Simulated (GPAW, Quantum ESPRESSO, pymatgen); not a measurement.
**How much do settings and programs move the PBE cell of Beryllium?**

A determination of Beryllium (Acta Crystallographica, Section B 40 169 1984; from the Crystallography Open Database) has the symmetry P6_3/mmc by its coordinates and, in the standard setting, a = 2.2853 Å, c = 3.5842 Å; the temperature isn't stated. Of 2 other database entries left by a screen for date, conditions and known doubts (one for each paper, copies merged, outliers from papers on other subjects dropped), 2 agree within 0.3 % on the edges; their volumes differ by +0.1 to +0.1 %. The database also has entries of this formula in P2_12_12, which weren't examined. The calculations give a static lattice, without the thermal and zero-point expansion that the measured cell holds, so a cell somewhat smaller than measured can be the better one. The base settings aren't converged: a higher cutoff moves the PBE volume by +0.4 %. The base settings aren't converged: a denser mesh moves the PBE edges by up to 0.24 %. Before PBE is judged against this, how far do numerical settings and the program move its result?

Calculated with Quantum ESPRESSO 7.5; plane-wave DFT, scalar-relativistic, without spin-orbit coupling; levels PBE, program as each step says.

## (1) Set-up

Symmetry: P6_3/mmc, No. 194, hexagonal system. Conventional cell: a = 2.285 Å, b = 2.285 Å, c = 3.584 Å, α = 90.00°, β = 90.00°, γ = 120.00°. Nearest to Be lie 12 Be at 2.23 to 2.29 Å.

Coordinates:

```cif
data_structure
_symmetry_space_group_name_H-M 'P 1'
_symmetry_Int_Tables_number 1
_cell_length_a 2.2853
_cell_length_b 2.2853
_cell_length_c 3.5842
_cell_angle_alpha 90.000
_cell_angle_beta 90.000
_cell_angle_gamma 120.000
_cell_volume 16.21
loop_
_atom_site_label
_atom_site_type_symbol
_atom_site_fract_x
_atom_site_fract_y
_atom_site_fract_z
_atom_site_occupancy
Be1 Be 0.33333 0.66667 0.25000 1
Be2 Be 0.66667 0.33333 0.75000 1
```

## (2) PBE, the base run (Quantum ESPRESSO, GBRV 1.5 ultrasoft)

PBE is the base level; it sets the cell against which the other runs are read. The cutoff is 544 eV.

The input, pw.in:

```
&control
  calculation = 'vc-relax'
  pseudo_dir = './'
  outdir = './tmp'
  disk_io = 'none'
  tstress = .true.
  tprnfor = .true.
  forc_conv_thr = 3.89e-04
  etot_conv_thr = 1.0e-4
  nstep = 60
/
&system
  ibrav = 0
  nat = 2
  ntyp = 1
  ecutwfc = 40
  ecutrho = 240
  occupations = 'smearing'
  smearing = 'fd'
  degauss = 0.00367
/
&electrons
  conv_thr = 1.0e-08
  mixing_beta = 0.4
  electron_maxstep = 120
/
&ions
/
&cell
  press_conv_thr = 0.15
/
ATOMIC_SPECIES
  Be 9.012 be_pbe_v1.4.uspp.F.UPF
CELL_PARAMETERS angstrom
  2.28530000 0.00000000 0.00000000
  -1.14265000 1.97912786 0.00000000
  0.00000000 0.00000000 3.58420000
ATOMIC_POSITIONS crystal
  Be 0.33333333 0.66666667 0.25000000
  Be 0.66666667 0.33333333 0.75000000
K_POINTS automatic
  16 16 9 0 0 0
```

Launch:

```bash
OMP_NUM_THREADS=1 mpirun -n 4 pw.x -nk 4 -in pw.in > pw.x.log
```

What it wrote:

```text
Program PWSCF v.7.5 starts

     This program is part of the open-source Quantum ESPRESSO suite
     for quantum simulation of materials; please cite
         "P. Giannozzi et al., J. Phys.:Condens. Matter 21 395502 (2009);
         "P. Giannozzi et al., J. Phys.:Condens. Matter 29 465901 (2017);
         "P. Giannozzi et al., J. Chem. Phys. 152 154105 (2020);
          URL
     in publications or presentations arising from this work. More details at

     Parallel version (MPI & OpenMP), running on       4 processor cores
     Number of MPI processes:                 4
     Threads/MPI process:                     1

     MPI processes distributed on     1 nodes
     50401 MiB available memory on the printing compute node when the environment starts

     Current dimensions of program PWSCF are:
     Max number of different atomic species (ntypx) = 10
     Max number of k-points (npk) =  40000
     Max angular momentum in pseudopotentials (lmaxx) =  4
     Message from routine setup:
     using ibrav=0 with symmetry is DISCOURAGED, use correct ibrav instead

     K-points division:     npool     =       4
     Subspace diagonalization in iterative solution of the eigenvalue problem:
     a serial algorithm will be used

     G-vector sticks info
     --------------------
     sticks:   dense  smooth     PW     G-vecs:    dense   smooth      PW
     Sum         313     199     73                 6861     3741     723

     Using Slab Decomposition

     bravais-lattice index     =            0
     lattice parameter (alat)  =       4.3186  a.u.
     unit-cell volume          =     109.3971 (a.u.)^3
     number of atoms/cell      =            2
     number of atomic types    =            1
     number of electrons       =         8.00
     number of Kohn-Sham states=            8
     kinetic-energy cutoff     =      40.0000  Ry
     charge density cutoff     =     240.0000  Ry
     scf convergence threshold =      1.0E-08
     mixing beta               =       0.4000
     number of iterations used =            8  plain     mixing
     energy convergence thresh.=      1.0E-04
     force convergence thresh. =      3.9E-04
     press convergence thresh. =      1.5E-01
     Exchange-correlation=  SLA  PW   PBX  PBC
                           (   1   4   3   4   0   0   0)
     nstep                     =           60

     celldm(1)=   4.318591  celldm(2)=   0.000000  celldm(3)=   0.000000
     celldm(4)=   0.000000  celldm(5)=   0.000000  celldm(6)=   0.000000

     crystal axes: (cart. coord. in units of alat)
               a(1) = (   1.000000   0.000000   0.000000 )
               a(2) = (  -0.500000   0.866025   0.000000 )
               a(3) = (   0.000000   0.000000   1.568372 )

     reciprocal axes: (cart. coord. in units 2 pi/alat)
               b(1) = (  1.000000  0.577350 -0.000000 )
               b(2) = (  0.000000  1.154701  0.000000 )
               b(3) = (  0.000000 -0.000000  0.637604 )

     PseudoPot. # 1 for Be read from file:
     ./be_pbe_v1.4.uspp.F.UPF
     Pseudo is Ultrasoft, Zval =  4.0
     Generated by new atomic code, or converted to UPF format
     Using radial grid of  769 points,  6 beta functions with:
                l(1) =   0
                l(2) =   0
                l(3) =   0
                l(4) =   1
                l(5) =   1
                l(6) =   2
     Q(r) pseudized with 10 coefficients,  rinner =    1.000   1.000   1.000
                                                       1.000   1.000

     atomic species   valence    mass     pseudopotential
     Be                4.00     9.01200     Be( 1.00)

     24 Sym. Ops., with inversion, found (12 have fractional translation)

   Cartesian axes

     site n.     atom                  positions (alat units)
         1        Be     tau(   1) = (  -0.0000000   0.5773503   0.3920929  )
         2        Be     tau(   2) = (   0.5000000   0.2886751   1.1762788  )

     number of k points=   150  Fermi-Dirac smearing, width (Ry)=  0.0037
     [... k-point list left out ...]

     Dense  grid:     6861 G-vectors     FFT dimensions: (  24,  24,  36)

     Smooth grid:     3741 G-vectors     FFT dimensions: (  18,  18,  30)

     Estimated max dynamical RAM per process >      12.74 MB

     Estimated total dynamical RAM >      45.92 MB

     Initial potential from superposition of free atoms

     starting charge       7.9997, renormalised to       8.0000
     Starting wfcs are   10 randomized atomic wfcs

     total cpu time spent up to now is        0.4 secs

     per-process dynamical memory:    13.1 Mb

     Self-consistent Calculation

     iteration #  1     ecut=    40.00 Ry     beta= 0.40
     Davidson diagonalization with overlap
     ethr =  1.00E-02,  avg # of iterations =  2.4

     Threshold (ethr) on eigenvalues was too large:
     Diagonalizing with lowered threshold

     Davidson diagonalization with overlap
     ethr =  2.76E-05,  avg # of iterations =  3.3

     total cpu time spent up to now is        1.0 secs

     total energy              =     -56.49290425 Ry
     estimated scf accuracy    <       0.00224560 Ry

     iteration #  2     ecut=    40.00 Ry     beta= 0.40
     Davidson diagonalization with overlap
     ethr =  2.81E-05,  avg # of iterations =  1.0

[...]
--------------------
     sticks:   dense  smooth     PW     G-vecs:    dense   smooth      PW
     Sum         301     199     61                 6729     3645     699

     Using Slab Decomposition

     bravais-lattice index     =            0
     lattice parameter (alat)  =       4.3186  a.u.
     unit-cell volume          =     106.8287 (a.u.)^3
     number of atoms/cell      =            2
     number of atomic types    =            1
     number of electrons       =         8.00
     number of Kohn-Sham states=            8
     kinetic-energy cutoff     =      40.0000  Ry
     charge density cutoff     =     240.0000  Ry
     scf convergence threshold =      1.0E-10
     mixing beta               =       0.4000
     number of iterations used =            8  plain     mixing
     press convergence thresh. =      1.5E-01
     Exchange-correlation=  SLA  PW   PBX  PBC
                           (   1   4   3   4   0   0   0)

     celldm(1)=   4.318591  celldm(2)=   0.000000  celldm(3)=   0.000000
     celldm(4)=   0.000000  celldm(5)=   0.000000  celldm(6)=   0.000000

     crystal axes: (cart. coord. in units of alat)
               a(1) = (   0.991662   0.000000  -0.000000 )
               a(2) = (  -0.495831   0.858805   0.000000 )
               a(3) = (  -0.000000   0.000000   1.557412 )

     reciprocal axes: (cart. coord. in units 2 pi/alat)
               b(1) = (  1.008408  0.582205 -0.000000 )
               b(2) = ( -0.000000  1.164409 -0.000000 )
               b(3) = (  0.000000 -0.000000  0.642091 )

     PseudoPot. # 1 for Be read from file:
     ./be_pbe_v1.4.uspp.F.UPF
     Pseudo is Ultrasoft, Zval =  4.0
     Generated by new atomic code, or converted to UPF format
     Using radial grid of  769 points,  6 beta functions with:
                l(1) =   0
                l(2) =   0
                l(3) =   0
                l(4) =   1
                l(5) =   1
                l(6) =   2
     Q(r) pseudized with 10 coefficients,  rinner =    1.000   1.000   1.000
                                                       1.000   1.000

     atomic species   valence    mass     pseudopotential
     Be                4.00     9.01200     Be( 1.00)

     24 Sym. Ops., with inversion, found (12 have fractional translation)

   Cartesian axes

     site n.     atom                  positions (alat units)
         1        Be     tau(   1) = (  -0.0000000   0.5725364   0.3893530  )
         2        Be     tau(   2) = (   0.4958311   0.2862682   1.1680590  )

     number of k points=   150  Fermi-Dirac smearing, width (Ry)=  0.0037
     [... k-point list left out ...]

     Dense  grid:     6729 G-vectors     FFT dimensions: (  24,  24,  36)

     Smooth grid:     3645 G-vectors     FFT dimensions: (  18,  18,  30)

     Estimated max dynamical RAM per process >      12.61 MB

     Estimated total dynamical RAM >      45.50 MB

     Initial potential from superposition of free atoms

     starting charge       7.9997, renormalised to       8.0000
     Starting wfcs are   10 randomized atomic wfcs

[...]
per-process dynamical memory:    17.5 Mb

     Self-consistent Calculation

[...]
c_bands:  1 eigenvalues not converged
[...]
total energy              =     -56.49308606 Ry
[...]
iteration #  2     ecut=    40.00 Ry     beta= 0.40
     Davidson diagonalization with overlap
     ethr =  2.83E-05,  avg # of iterations =  1.0

     total cpu time spent up to now is        6.7 secs

     total energy              =     -56.49296396 Ry
     estimated scf accuracy    <       0.00074861 Ry

     iteration #  3     ecut=    40.00 Ry     beta= 0.40
     Davidson diagonalization with overlap
     ethr =  9.36E-06,  avg # of iterations =  1.0

     total cpu time spent up to now is        6.9 secs

     total energy              =     -56.49297943 Ry
     estimated scf accuracy    <       0.00000051 Ry

     iteration #  4     ecut=    40.00 Ry     beta= 0.40
     Davidson diagonalization with overlap
     ethr =  6.40E-09,  avg # of iterations =  3.1

     total cpu time spent up to now is        7.1 secs

     total energy              =     -56.49298007 Ry
     estimated scf accuracy    <       0.00000001 Ry

     iteration #  5     ecut=    40.00 Ry     beta= 0.40
     Davidson diagonalization with overlap
     ethr =  1.26E-10,  avg # of iterations =  1.2

     total cpu time spent up to now is        7.3 secs

     total energy              =     -56.49298007 Ry
     estimated scf accuracy    <          2.4E-10 Ry

     iteration #  6     ecut=    40.00 Ry     beta= 0.40
     Davidson diagonalization with overlap
     ethr =  3.01E-12,  avg # of iterations =  1.5

     total cpu time spent up to now is        7.5 secs

     End of self-consistent calculation
     [... eigenvalues left out ...]
     the Fermi energy is     8.6880 ev

!    total energy              =     -56.49298007 Ry
     estimated scf accuracy    <          2.3E-11 Ry
     smearing contrib. (-TS)   =      -0.00006608 Ry
     internal energy E=F+TS    =     -56.49291399 Ry

     The total energy is F=E-TS. E is the sum of the following terms:
     one-electron contribution =     -30.96422942 Ry
     hartree contribution      =       9.21118248 Ry
     xc contribution           =     -10.20463158 Ry
     ewald contribution        =     -24.53523546 Ry

     convergence has been achieved in   6 iterations

     Forces acting on atoms (cartesian axes, Ry/au):

     atom    1 type  1   force =    -0.00000000   -0.00000000    0.00000000
     atom    2 type  1   force =     0.00000000    0.00000000   -0.00000000

     Total force =     0.000000     Total SCF correction =     0.000000

     Computing stress (Cartesian axis) and pressure

          total   stress  (Ry/bohr**3)                   (kbar)     P=       -1.30
  -0.00000894  -0.00000000   0.00000000           -1.32       -0.00        0.00
  -0.00000000  -0.00000894   0.00000000           -0.00       -1.32        0.00
   0.00000000   0.00000000  -0.00000854            0.00        0.00       -1.26

     Message from routine punch:
     Nothing written, as per user request (disk_io='none')

     [... timings left out ...]
=------------------------------------------------------------------------------=
   JOB DONE.
=------------------------------------------------------------------------------=
```

Elapsed: 8.2 s, on 4 MPI ranks of Arm Neoverse V1, shared host; peak memory 0.2 GiB; 32 s of CPU time.

The steps of the relaxation:

```csv
step,energy less that of the first step (eV),largest force (eV/Å),volume (Å³)
1,0.0000,0.0000,16.21
2,-0.0031,0.0000,15.97
3,-0.0036,0.0000,15.83
4,-0.0036,0.0000,15.83
5,-0.0036,0.0000,15.83
6,-0.0023,0.0000,15.83
```

```csv
"conventional cell, symmetrised",before,after,change
a (Å),2.285,2.266,-0.8 %
b (Å),2.285,2.266,-0.8 %
c (Å),3.584,3.559,-0.7 %
volume (Å³/atom),8.11,7.92,-2.3 %
```

Final coordinates:

```
Be
1.0
     2.26625    0.00000    0.00000
    -1.13312    1.96263    0.00000
     0.00000    0.00000    3.55915
Be
2
Direct
  0.33333 0.66667 0.25000
  0.66667 0.33333 0.75000
```

Quantum ESPRESSO ends a cell relaxation with one calculation on a basis chosen anew, whose energy isn't comparable with those of the walk. The program keeps the symmetry of the start, so no distortion to lower symmetry was tested.

Conventional cell: a = 2.2662 Å (-0.83 %), c = 3.5591 Å (-0.70 %); volume 7.915 Å³ an atom.

PBE: volume error -2.3 %.

## (3) PBE, k-mesh 8×8×4

This run takes the base input with another k-mesh, to see whether the cell has converged in Brillouin-zone sampling.

Edit pw.in of step 2 so:

```diff
@@ -41,2 +41,2 @@
 K_POINTS automatic
-  16 16 9 0 0 0
+  8 8 4 0 0 0
```

What it wrote:

```text
[banner, memory and clock lines left out]
Program PWSCF v.7.5 starts

          URL

     Message from routine setup:
     using ibrav=0 with symmetry is DISCOURAGED, use correct ibrav instead

     G-vector sticks info

     bravais-lattice index     =            0
     lattice parameter (alat)  =       4.3186  a.u.
     unit-cell volume          =     109.3971 (a.u.)^3
     number of atoms/cell      =            2
[...]
Computing stress (Cartesian axis) and pressure

          total   stress  (Ry/bohr**3)                   (kbar)     P=       -1.23
[...]
-0.00000000  -0.00001147   0.00000000           -0.00       -1.69        0.00
  -0.00000000   0.00000000  -0.00000214           -0.00        0.00       -0.31

     Message from routine punch:
     Nothing written, as per user request (disk_io='none')

     [... timings left out ...]
Note: The following floating-point exceptions are signalling: IEEE_UNDERFLOW_FLAG
[key lines of the parts left out:]
!    total energy              =     -56.48984090 Ry
the Fermi energy is     9.4639 ev
convergence has been achieved in   6 iterations
```

Elapsed: 3.1 s, on 4 MPI ranks; peak memory 0.19 GiB; 12 s of CPU time.

Conventional cell: a = 2.2517 Å (-1.47 %), c = 3.6002 Å (+0.45 %); volume 7.904 Å³ an atom.

PBE, k-mesh 8×8×4: volume error -2.5 %, against -2.3 % for PBE; the edges move by 1.15 % at most.

## (4) PBE, cutoff 735 eV

This run takes the base input with another plane-wave cutoff, for wavefunctions and density alike. Stress converges more slowly with the basis than energy does, so cells feel a low cutoff first.

Edit pw.in of step 3 so:

```diff
@@ -15,4 +15,4 @@
   ntyp = 1
-  ecutwfc = 40
-  ecutrho = 240
+  ecutwfc = 54
+  ecutrho = 324
   occupations = 'smearing'
@@ -41,2 +41,2 @@
 K_POINTS automatic
-  8 8 4 0 0 0
+  16 16 9 0 0 0
```

What it wrote:

```text
[banner, memory and clock lines left out]
Program PWSCF v.7.5 starts

          URL

     Message from routine setup:
     using ibrav=0 with symmetry is DISCOURAGED, use correct ibrav instead

     G-vector sticks info

     bravais-lattice index     =            0
     lattice parameter (alat)  =       4.3186  a.u.
     unit-cell volume          =     109.3971 (a.u.)^3
     number of atoms/cell      =            2
[...]
Computing stress (Cartesian axis) and pressure

          total   stress  (Ry/bohr**3)                   (kbar)     P=        0.05
[...]
0.00000000   0.00000045   0.00000000            0.00        0.07        0.00
   0.00000000  -0.00000000   0.00000020            0.00       -0.00        0.03

     Message from routine punch:
     Nothing written, as per user request (disk_io='none')

     [... timings left out ...]
Note: The following floating-point exceptions are signalling: IEEE_UNDERFLOW_FLAG
[key lines of the parts left out:]
!    total energy              =     -56.49335486 Ry
the Fermi energy is     8.6516 ev
convergence has been achieved in   6 iterations
```

Wall time 12 s (4 MPI ranks); peak memory 0.22 GiB.

Conventional cell: a = 2.2693 Å (-0.70 %), c = 3.5631 Å (-0.59 %); volume 7.945 Å³ an atom.

PBE, cutoff 735 eV: volume error -2.0 %, against -2.3 % for PBE; the edges move by 0.13 % at most.

## (5) PBE, k-mesh 12×12×7

This run takes the base input with another k-mesh, to see whether the cell has converged in Brillouin-zone sampling.

Edit pw.in of step 4 so:

```diff
@@ -15,4 +15,4 @@
   ntyp = 1
-  ecutwfc = 54
-  ecutrho = 324
+  ecutwfc = 40
+  ecutrho = 240
   occupations = 'smearing'
@@ -41,2 +41,2 @@
 K_POINTS automatic
-  16 16 9 0 0 0
+  12 12 7 0 0 0
```

What it wrote:

```text
[banner, memory and clock lines left out]
Program PWSCF v.7.5 starts

          URL

     Message from routine setup:
     using ibrav=0 with symmetry is DISCOURAGED, use correct ibrav instead

     G-vector sticks info

     bravais-lattice index     =            0
     lattice parameter (alat)  =       4.3186  a.u.
     unit-cell volume          =     109.3971 (a.u.)^3
     number of atoms/cell      =            2
[...]
Computing stress (Cartesian axis) and pressure

          total   stress  (Ry/bohr**3)                   (kbar)     P=       -1.29
[...]
0.00000000  -0.00000923  -0.00000000            0.00       -1.36       -0.00
  -0.00000000  -0.00000000  -0.00000783           -0.00       -0.00       -1.15

     Message from routine punch:
     Nothing written, as per user request (disk_io='none')

     [... timings left out ...]
Note: The following floating-point exceptions are signalling: IEEE_UNDERFLOW_FLAG
[key lines of the parts left out:]
!    total energy              =     -56.49335309 Ry
the Fermi energy is     9.1230 ev
convergence has been achieved in   6 iterations
```

Wall time 5.1 s (4 MPI ranks); peak memory 0.2 GiB; 20 s of CPU time.

Conventional cell: a = 2.2635 Å (-0.95 %), c = 3.5647 Å (-0.54 %); volume 7.908 Å³ an atom.

PBE, k-mesh 12×12×7: volume error -2.4 %, against -2.3 % for PBE; the edges move by 0.16 % at most.

[end of part 1 of 2]

[Logs are printed without paths, hosts, clocks, repeated set-up lines and the standing remarks that a program may print on its own settings, such as how far it seeks lower states.]

[Hosts, paths, dates, database ids (printed as entryN), source tags and the programs' standing remarks are cut or masked in the printed files.]

[Quantum ESPRESSO's closing line is left out.]
